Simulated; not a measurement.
# Angle-resolved view of bilayer H-MoS2, part 2 of 3

Wanted: the bands by layer, the work function or ionisation potential, and valence spectra of bilayer H-MoS2.

What experiments report for this system:
- Spin–orbit splitting, A-B exciton energy separation at K, 6 degree twisted bilayer: 150 meV (photoluminescence; artificially stacked bilayer encapsulated in hBN; 5 K; exciton energy difference, only roughly the valence-band spin-orbit splitting; artificially stacked 6 degree twisted bilayer, not ideal 3R). “The optical response of artificially twisted MoS2 bilayers”, 2021, pmc:8382769.
- Band energy, lower valence subband at Gamma, binding energy against Fermi level (approximate): 1.9 eV (ARPES; MBE-grown, nominal 1.4 ML, bilayer growth on graphene/Ir(111); 20 K; Mixed-thickness sample (1.4 ML total coverage); relative to the substrate-dependent Fermi level). “Narrow photoluminescence peak of epitaxial MoS2 on graphene/Ir(111)”, 2018, arxiv:1809.01886.
- Band energy, splitting of the two upper valence bands at Gamma (interlayer coupling of S pz): 720 meV (static ARPES, 80 eV photons; epitaxial bilayer on Ag(111); 70 K; Bilayer supported on metallic Ag(111), not freestanding). “Momentum-resolved linear dichroism in bilayer MoS2”, 2019, arxiv:1910.01848.

DFT, PBEsol, plane-wave PAW, default files, scalar-relativistic (the session's first sound run).

So far, gap on the k-mesh (eV): step 2 (the crystal that the slab is cut from) 0.841.

### Step 3. Relaxing the atoms

System of this step: MoS2. The cell holds 6 atoms: 4 S and 2 Mo. Cell: a = 3.169 Å, b = 3.169 Å, c = 24.292 Å, α = 90.0°, β = 90.0°, γ = 120.0°. It derives from MoS2. How the cell was made: sheets cut from a layered crystal; 2 sheets. Regions: L1, 1 atom (1 S); L2, 1 atom (1 Mo); L3, 1 atom (1 S); rest, 3 atoms (2 S and 1 Mo). Vacuum lies along c.

The cut or typed positions aren't at rest, and spectra shift with geometry, so the relaxation comes first. A dispersion term is on, which sets the spacing of the sheets.

input.yaml

```yaml
crystal:
  lattice:
    - [3.169, 0.0, 0.0]
    - [-1.5845, 2.744434505, 0.0]
    - [0.0, 0.0, 24.292296]
  atoms:
    - { symbol: S, position: [0.333333333, 0.666666667, 0.691260143] }
    - { symbol: Mo, position: [0.666666667, 0.333333333, 0.626830333] }
    - { symbol: S, position: [0.333333333, 0.666666667, 0.562400524] }
    - { symbol: S, position: [0.666666667, 0.333333333, 0.437599476] }
    - { symbol: Mo, position: [0.333333333, 0.666666667, 0.373169667] }
    - { symbol: S, position: [0.666666667, 0.333333333, 0.308739857] }
kpoints:
  mp_grid: { grid: [12, 12, 1] }
scf:
  occupations: { method: fermi_dirac, width: 0.02 }
  n_extra_bands: 8
hamiltonian:
  xc: pbesol
  pseudopotentials: { kind: paw }
  dispersion: d3bj
output:
  forces: true
  write_potential: true
  volumetric_format: []
relax:
  f_tol: 0.03
  max_steps: 45
```

Started as:

```sh
> dft run input.yaml --threads 4 --pin off --max-ram 10240MiB --backend cpu --events-out ev --progress --plain --runs-dir out
```

Numbers of over 12 decimals in the logs are rounded to 6 here.

The log of the run:

```text
[...]
Crystal: 6 atoms, lattice volume = 211.273 Å³
Basis set: ecut = 420 eV, 4113 PW (Γ), exchange–correlation on 48×48×360 points (8 copies of the dense FFT grid, shifted against one another)
Bands: 34, of which v1, the nominal top of the filled ones, is band 26 counted from 1 (25 counted from 0)
Symmetry: 12 space group operations
[...]
k-points: 19 of 144
[...]
SCF iter   1: F=—  HF=-13342.097839 eV  |F-HF|=—  |Δ(HF+E_count)|=         —  Δρ=5.14e-3  dr2=1.08e-1  ethr=1.77e-3  ⟨swp⟩=11.7  Hψ=3780  notcnv=0
[...]
SCF iter   7: F=-13342.096891 eV  HF=-13342.096892 eV  |F-HF|=1.13e-6  |Δ(HF+E_count)|=   1.88e-5  Δρ=4.15e-5  dr2=2.85e-6  ethr=4.33e-8  ⟨swp⟩=11.2  Hψ=5885  notcnv=0
SCF 1 converged in 7 iterations: F = -13342.096891 eV  dr2 = 2.85e-6
[...]
relax step   1: F+E_penalty+E_count = -13342.09689094 eV  Δ(F+E_penalty+E_count) = +0.000e0 eV  max|allowed force component| = 3.840e-1 eV/Å  Δτ_max = 0.0000 Å  (7 SCF iters, dr2 threshold 2.25e-5 eV, accepted)
[...]
iter 1 solved again at ethr=7.57e-4 eV; its pass at ethr=3.10e-3 eV (dr2=3.94e-1 eV) is discarded
[...]
SCF iter   8: F=-13342.140168 eV  HF=-13342.140169 eV  |F-HF|=3.56e-7  |Δ(HF+E_count)|=   3.67e-6  Δρ=4.91e-5  dr2=2.09e-6  ethr=1.77e-8  ⟨swp⟩=10.8  Hψ=5880  notcnv=0
SCF 2 converged in 8 iterations: F = -13342.140168 eV  dr2 = 2.09e-6
relax step   2: F+E_penalty+E_count = -13342.14016826 eV  Δ(F+E_penalty+E_count) = -4.328e-2 eV  max|allowed force component| = 9.051e-2 eV/Å  Δτ_max = 0.1939 Å  (8 SCF iters, dr2 threshold 9.22e-6 eV, accepted)
SCF iter   1: F=—  HF=-13342.141195 eV  |F-HF|=—  |Δ(HF+E_count)|=         —  Δρ=6.06e-4  dr2=6.61e-4  ethr=1.18e-5  ⟨swp⟩=2.9  Hψ=1455  notcnv=0  defer=49
[...]
SCF iter   7: F=-13342.140904 eV  HF=-13342.140904 eV  |F-HF|=5.45e-9  |Δ(HF+E_count)|=   4.49e-8  Δρ=5.14e-6  dr2=2.48e-8  ethr=1.92e-10  ⟨swp⟩=10.9  Hψ=4802  notcnv=0
SCF 3 converged in 7 iterations: F = -13342.140904 eV  dr2 = 2.48e-8
relax step   3: F+E_penalty+E_count = -13342.14090378 eV  Δ(F+E_penalty+E_count) = -7.355e-4 eV  max|allowed force component| = 2.755e-3 eV/Å  Δτ_max = 0.0101 Å  (7 SCF iters, accepted)
NSCF: frozen V_eff on 19 k-points
the band table was solved once a step of the walk had ended and its energy, with any forces and stress, was formed, with the checks that follow a solve (3564 applications of the Hamiltonian). They found nothing against the state; the energy, forces and stress were not computed again (output.eigenvalues in the input reference)
SCF converged after 7 iterations
Free energy (F): -13342.140904 eV
[...]
Internal energy: -13342.140904 eV  (E = F + TS)
E sigma→0 (E₀):  -13342.140904 eV
Fermi energy:    3.388794 eV
[...]
--- Forces (eV/Å), atoms counted from 1 ---
  atom   1  S      0.00000000     0.00000000    -0.00071477
  atom   2  Mo     0.00000000     0.00000000    -0.00275545
  atom   3  S      0.00000000     0.00000000     0.00133848
  atom   4  S      0.00000000    -0.00000000    -0.00133848
  atom   5  Mo     0.00000000    -0.00000000     0.00275545
  atom   6  S      0.00000000    -0.00000000     0.00071477
  max |Σ_I F_I| component: 3.01e-17 eV/Å
--- Band table (eV; the first three rows and the last of 19) ---
  k-point 0: bands = [... 22 lower, 0.6473, 1.1168, 2.0449, 2.9577, 4.9600, 4.9600, 4.9954, 4.9954, ... 4 higher]
  k-point 1: bands = [... 22 lower, 0.8265, 1.3702, 2.0215, 2.7368, 4.8531, 4.8763, 5.0286, 5.0389, ... 4 higher]
  k-point 2: bands = [... 22 lower, 0.9158, 1.4218, 1.8586, 2.1189, 4.5105, 4.7148, 4.7684, 4.7690, ... 4 higher]
  k-point 18: bands = [... 22 lower, 0.1811, 0.1811, 2.0718, 2.2078, 3.8487, 3.8487, 4.8713, 5.6454, ... 4 higher]
--- Relaxed structure (3 steps of the walk, 3 accepted, 0 SCFs on fresh bases) ---
  F+E_penalty+E_count = -13342.14090378 eV   max|allowed force component| = 2.755e-3 eV/Å
  atoms:
    - { symbol: S, position: [0.333333, 0.666667, 0.683695] }
    - { symbol: Mo, position: [0.666667, 0.333333, 0.620105] }
    - { symbol: S, position: [0.333333, 0.666667, 0.556527] }
    - { symbol: S, position: [0.666667, 0.333333, 0.443473] }
    - { symbol: Mo, position: [0.333333, 0.666667, 0.379895] }
    - { symbol: S, position: [0.666667, 0.333333, 0.316305] }
```

The job ended after 5.8 s (4 threads of Intel Xeon Platinum 8488C (Sapphire Rapids), shared host; peak memory 0.66 GiB).

Relaxation path:

| step | energy less that of the first step (eV) | largest force component (eV/Å) |
| --- | --- | --- |
| 1 | 0.0000 | 0.3840 |
| 2 | -0.0433 | 0.0905 |
| 3 | -0.0440 | 0.0028 |

Forces are held to the 12 operations that the run works with; a distortion that breaks them can't arise in this run.

The atoms that moved most (Å):

| atom | dx | dy | dz | length |
| --- | --- | --- | --- | --- |
| S1 | 0.000 | 0.000 | -0.184 | 0.184 |
| S6 | 0.000 | 0.000 | 0.184 | 0.184 |
| Mo5 | 0.000 | 0.000 | 0.163 | 0.163 |
| Mo2 | 0.000 | 0.000 | -0.163 | 0.163 |
| S3 | 0.000 | 0.000 | -0.143 | 0.143 |
| S4 | 0.000 | 0.000 | 0.143 | 0.143 |

Final coordinates:

```cif
data_structure
_symmetry_space_group_name_H-M 'P 1'
_symmetry_Int_Tables_number 1
_cell_length_a 3.1690
_cell_length_b 3.1690
_cell_length_c 24.2923
_cell_angle_alpha 90.000
_cell_angle_beta 90.000
_cell_angle_gamma 120.000
_cell_volume 211.27
loop_
_atom_site_label
_atom_site_type_symbol
_atom_site_fract_x
_atom_site_fract_y
_atom_site_fract_z
_atom_site_occupancy
S1 S 0.33333 0.66667 0.68370 1
Mo2 Mo 0.66667 0.33333 0.62010 1
S3 S 0.33333 0.66667 0.55653 1
S4 S 0.66667 0.33333 0.44347 1
Mo5 Mo 0.33333 0.66667 0.37990 1
S6 S 0.66667 0.33333 0.31630 1
```

Numbers from this step:

```
free energy                                                         : -13342.1409 eV
Fermi energy                                                        : 3.389 eV
symmetry operations                                                 : 12
gap on the k-mesh                                                   : 0.8911 eV
ionisation potential, upper face                                    : 5.227 eV
upper vacuum level less the lowest empty level (Kohn–Sham affinity) : 4.336 eV
ionisation potential, lower face                                    : 5.227 eV
```

The relaxation ends 7.3 meV an atom lower, with a largest force component of 0.0028 eV/Å.

### Step 4. Layer-resolved bands, DOS and potential

This is the main run. States are solved along the surface zone's path and weighed by where they lie along the normal, since photoemission sees the top layers.

input.yaml

```yaml
crystal:
  lattice:
    - [3.1690000002, 0.0, 0.0]
    - [-1.5845000001, 2.7444345048, 0.0]
    - [0.0, 0.0, 24.292296]
  atoms:
    - { symbol: S, position: [0.3333333333, 0.6666666667, 0.6836950918] }
    - { symbol: Mo, position: [0.6666666667, 0.3333333333, 0.620104644] }
    - { symbol: S, position: [0.3333333333, 0.6666666667, 0.5565266835] }
    - { symbol: S, position: [0.6666666667, 0.3333333333, 0.4434733165] }
    - { symbol: Mo, position: [0.3333333333, 0.6666666667, 0.379895356] }
    - { symbol: S, position: [0.6666666667, 0.3333333333, 0.3163049082] }
kpoints:
  mp_grid: { grid: [12, 12, 1] }
scf:
  occupations: { method: fermi_dirac, width: 0.02 }
  n_extra_bands: 8
hamiltonian:
  xc: pbesol
  pseudopotentials: { kind: paw }
output:
  forces: true
  write_potential: true
  volumetric_format: []
  efg: { contact_densities: true }
  dos:
    projected: true
    de: 0.05
    e_range: [-30, 12]
    method: { smearing: { sigma: 0.12, scheme: gaussian } }
  eigenstates:
    kpoints:
      - [0.33333333, 0.33333333, 0.0]
      - [0.31666667, 0.31666667, 0.0]
      - [0.3, 0.3, 0.0]
      - [0.28333333, 0.28333333, 0.0]
      - [0.26666667, 0.26666667, 0.0]
      - [0.25, 0.25, 0.0]
      # [... 40 more points ...]
      - [0.36666667, 0.26666667, 0.0]
      - [0.35, 0.3, 0.0]
    e_range: [-8.0, 6.0]
    unfold:
      supercell_matrix: [[1, 0, 0], [0, 1, 0], [0, 0, 1]]
      layers:
        axis: 3
        edges: [0.151644, 0.411685, 0.411785, 0.588215, 0.588315, 0.848356]
```

The log of the run:

```text
[...]
Crystal: 6 atoms, lattice volume = 211.273 Å³
Basis set: ecut = 420 eV, 4113 PW (Γ), exchange–correlation on 48×48×360 points (8 copies of the dense FFT grid, shifted against one another)
Bands: 34, of which v1, the nominal top of the filled ones, is band 26 counted from 1 (25 counted from 0)
Symmetry: 12 space group operations
[...]
k-points: 19 of 144
[...]
SCF iter   1: F=—  HF=-13340.266746 eV  |F-HF|=—  |Δ(HF+E_count)|=         —  Δρ=5.06e-3  dr2=9.95e-2  ethr=1.77e-3  ⟨swp⟩=12.5  Hψ=3936  notcnv=0
[...]
SCF iter   9: F=-13340.265909 eV  HF=-13340.265909 eV  |F-HF|=4.96e-9  |Δ(HF+E_count)|=   2.61e-8  Δρ=1.59e-6  dr2=3.79e-9  ethr=1.92e-10  ⟨swp⟩=16.6  Hψ=5337  notcnv=0
SCF 1 converged in 9 iterations: F = -13340.265909 eV  dr2 = 3.79e-9
[...]
WARN: The input density's exchange-correlation potential varies sharply where the density is thin. Do not read a vacuum level from v_tot or v_xc, or from such a field of the output density. On a cell that repeats whose density bears no net charge and no dipole along the vacuum's axis use v_es (v_loc + v_h of the components); under efield.dipole_correction with no amplitude use v_es + v_field, which holds any external [...]
SCF converged after 9 iterations
Free energy (F): -13340.265909 eV
[...]
Internal energy: -13340.265909 eV  (E = F + TS)
E sigma→0 (E₀):  -13340.265909 eV
Fermi energy:    3.388900 eV
[...]
--- Forces (eV/Å), atoms counted from 1 ---
  atom   1  S     -0.00000000    -0.00000000     0.07303480
  atom   2  Mo     0.00000000    -0.00000000     0.09179613
  atom   3  S     -0.00000000    -0.00000000     0.03653544
  atom   4  S      0.00000000     0.00000000    -0.03653544
  atom   5  Mo    -0.00000000     0.00000000    -0.09179613
  atom   6  S      0.00000000     0.00000000    -0.07303480
  max |Σ_I F_I| component: 1.39e-17 eV/Å
[...]
atom   1  S  V_zz =    -6.101629   η = 0.0000   by run symmetry: allowed
            electrostatic potential = -1627.922437 V   contact ρ = 19703.960085 e/Å³
  atom   2  Mo V_zz =    -8.126553   η = 0.0000   by run symmetry: allowed
            electrostatic potential = -6342.517475 V   contact ρ = 594305.373153 e/Å³
  atom   3  S  V_zz =    -5.223023   η = 0.0000   by run symmetry: allowed
            electrostatic potential = -1627.886797 V   contact ρ = 19704.346805 e/Å³
  atom   4  S  V_zz =    -5.223023   η = 0.0000   by run symmetry: allowed
            electrostatic potential = -1627.886797 V   contact ρ = 19704.346805 e/Å³
  atom   5  Mo V_zz =    -8.126553   η = 0.0000   by run symmetry: allowed
            electrostatic potential = -6342.517475 V   contact ρ = 594305.373153 e/Å³
  atom   6  S  V_zz =    -6.101629   η = 0.0000   by run symmetry: allowed
            electrostatic potential = -1627.922437 V   contact ρ = 19703.960085 e/Å³
--- Band table (eV; the first three rows and the last of 19) ---
  k-point 0: bands = [... 22 lower, 0.6474, 1.1169, 2.0450, 2.9578, 4.9601, 4.9601, 4.9955, 4.9955, ... 4 higher]
  k-point 1: bands = [... 22 lower, 0.8266, 1.3704, 2.0217, 2.7369, 4.8532, 4.8763, 5.0287, 5.0390, ... 4 higher]
  k-point 2: bands = [... 22 lower, 0.9159, 1.4220, 1.8587, 2.1190, 4.5106, 4.7149, 4.7685, 4.7691, ... 4 higher]
  k-point 18: bands = [... 22 lower, 0.1813, 0.1813, 2.0719, 2.2079, 3.8488, 3.8488, 4.8715, 5.6455, ... 4 higher]
```

Run time: 6 s. Hardware: 4 threads; peak memory 0.71 GiB; 21 s of CPU time.

This step gave:

- free energy: -13340.2659 eV
- share of occupied states in no projected shell: 0.0112 of the occupied states in the window

A(k,E), total over k along the path and E. Zero: valence-band maximum.

Ten even steps from '_' (0.1 eV⁻¹) to '@' (10.8 eV⁻¹), each cell a mean:
```
....::====--::::==**@@@@%%@@@@##++--::....::--------::......
____..::----==++++==::..____..--++++========--------::______
..::::........::..________________........__________..--::..
::..____________________________________________________..::
____________________________________________________________
____________________..........______________________________
..________________..__________..__________________________..
::--::__________::::..........::::..______________..::--::::
____..::------==::::..______....::--::....::--==--....______
________::==--::........::........::----====----::__________
____..::::__________::++**++--......==++--::....::--....____
--::..____..----::----::....--------::....::::::::----::::--
________::::__..++++----------++==--..______________::..____
--::::==::....--::::==**++**++::::..::--::..________..------
..::==--::..::::::--..______..----::..__..::--------::--::..
--====------====--______________::----::::..............::--
--::......==::..__________________..::--::::..........::::--
::______::..__________________________..::::......________::
::----==::............________..............::::----::::--::
------::::........____........____....::::..______::--==----
__________________....______......______..::::::::::..______
________________________....________________________________
```
Columns: k along the path (Å⁻¹) from 0 to 3.13; rows upwards: E (eV) from -7.27 to 2.20.

A(k,E), top over k along the path and E. Zero: valence-band maximum.

Ten even steps from '_' (0.02 eV⁻¹) to '@' (3.67 eV⁻¹), each cell a mean:
```
....::++++==----==**@@@@%%@@@@##++--::..::::======--::......
____..--====++****++::..____..==++++++++++++++======::______
..----::::..::::..________________..::......________::----..
::..____________________________________________________..::
____________________________________________________________
______________________......________________________________
::________________..__________..________________________..::
::----__________::::::......::::::..____________..::------::
____..------==++--::..______..::::--::....::====--::..______
________::----..........::::......::--==++==--::::__________
____..::..__________::++##**--..__..--++--::....::--....____
::::..____..----::--==::....--==----::__....::::::----::::::
________::::__..++**==------==++==--..______________::..____
--::::--::....--::::++######++::::..::--::..________..--::--
..::==--::..::::::==..______..==--::..__..::--------::--::..
------::::--====--______________::==--::..............::::--
--::____..--::..__________________..::--::::::::::......::--
::______::..__..______________________..::::........______::
..::--==::::..........______....::..::..__....::::--::::::..
::--::............__..........____....::::..______..--==--::
__________________....______......________..::::::..________
________________________..__________________________________
```
Columns: k along the path (Å⁻¹) from 0 to 3.13; rows upwards: E (eV) from -7.27 to 2.20.

A(k,E), middle over k along the path and E. Zero: valence-band maximum.

Ten even steps from '0' (0.02 eV⁻¹) to '9' (3.49 eV⁻¹), each cell a mean:
```
111111124689999742101111111111
000111234321111343332110010000
011111111000000001110000000100
000000000000000000000000000000
000000000000000000000000000000
000000000012222000000000000000
000000000210001200000000000000
011000003111111121000000011110
000112342110001112211123210000
000124422211111122223443300000
012320000025553112453221342200
432001321231012322112223243234
000032014423332333100000002100
333421132133333221232100002333
123221222210000222101233333421
345433432000000023322211111133
431124210000000001221111111234
310131000000000000023211100013
244421100000000000111233432242
344322221000000011222110124643
000000000110001110001233331000
000000000001110000000000000000
```
Columns: k along the path (Å⁻¹) from 0 to 3.13; rows upwards: E (eV) from -7.27 to 2.20.

Peaks of A(k,E) at the labelled points: for each region the eleven nearest the zero at most, each over 6 % of that point's highest, and the highest may be left out; weight and spread sum the levels within three half widths or 0.3 eV, so near peaks share levels. Peaks of the spectral function, the first 40 of 79 rows:

| point | weight on | E (eV) | A (1/eV) | weight near the peak | rms spread of levels (eV) |
| --- | --- | --- | --- | --- | --- |
| K | total | -4.85 | 4.951 | 2 | 0.112 |
| K | total | -4.47 | 8.359 | 2 | 0 |
| K | total | -3.69 | 8.12 | 2 | 0 |
| K | total | -2.77 | 8.005 | 2 | 0 |
| K | total | -0.87 | 5.104 | 2 | 0.068 |
| K | total | -0.77 | 5.093 | 2 | 0.068 |
| K | total | 0.89 | 8.037 | 2 | 0 |
| K | total | 1.91 | 4.148 | 1 | 0 |
| K | top | -5.07 | 1.596 | 0.641 | 0.111 |
| K | top | -4.85 | 1.536 | 0.641 | 0.111 |
| K | top | -4.47 | 2.939 | 0.707 | 0 |
| K | top | -3.69 | 2.704 | 0.666 | 0 |
| K | top | -2.77 | 2.354 | 0.587 | 0 |
| K | top | -0.87 | 2.218 | 0.874 | 0.068 |
| K | top | -0.77 | 2.23 | 0.874 | 0.068 |
| K | top | 0.89 | 3.51 | 0.875 | 0 |
| K | top | 1.91 | 1.436 | 0.343 | 0 |
| K | middle | -4.85 | 1.875 | 0.718 | 0.111 |
| K | middle | -4.47 | 2.479 | 0.585 | 0 |
| K | middle | -3.69 | 2.71 | 0.667 | 0 |
| K | middle | -2.77 | 3.292 | 0.826 | 0 |
| K | middle | -0.87 | 0.667 | 0.251 | 0.068 |
| K | middle | -0.77 | 0.631 | 0.251 | 0.068 |
| K | middle | 0.89 | 1.011 | 0.249 | 0 |
| K | middle | 1.91 | 1.274 | 0.313 | 0 |
| Γ | total | -6.95 | 4.011 | 1 | 0 |
| Γ | total | -6.17 | 4.05 | 1 | 0 |
| Γ | total | -3.49 | 16.12 | 4 | 0.007 |
| Γ | total | -3.19 | 5.142 | 3 | 0.142 |
| Γ | total | -2.33 | 14.86 | 4 | 0.023 |
| Γ | total | -1.85 | 4.467 | 1 | 0 |
| Γ | total | -0.91 | 4.123 | 1 | 0 |
| Γ | total | -0.01 | 4.043 | 1 | 0 |
| Γ | total | 2.03 | 16.12 | 6 | 0.117 |
| Γ | top | -6.95 | 1.325 | 0.329 | 0 |
| Γ | top | -6.17 | 1.637 | 0.405 | 0 |
| Γ | top | -3.49 | 6.523 | 1.627 | 0.007 |
| Γ | top | -3.19 | 1.621 | 1.108 | 0.132 |
| Γ | top | -2.33 | 5.329 | 1.433 | 0.023 |
| Γ | top | -1.85 | 1.699 | 0.383 | 0 |

(Continued in part 3 of 3.)

[Logs are printed without paths, hosts, clocks, repeated set-up lines and the standing remarks that a program may print on its own settings, such as how far it seeks lower states.]

[Hosts, paths, dates, database ids (printed as entryN), source tags and the programs' standing remarks are cut or masked in the printed files.]

[Maps of the electrostatic potential energy from the program leave out the sawtooth potential of an applied field or a dipole correction, so their vacuum need not be flat; work functions include it.]
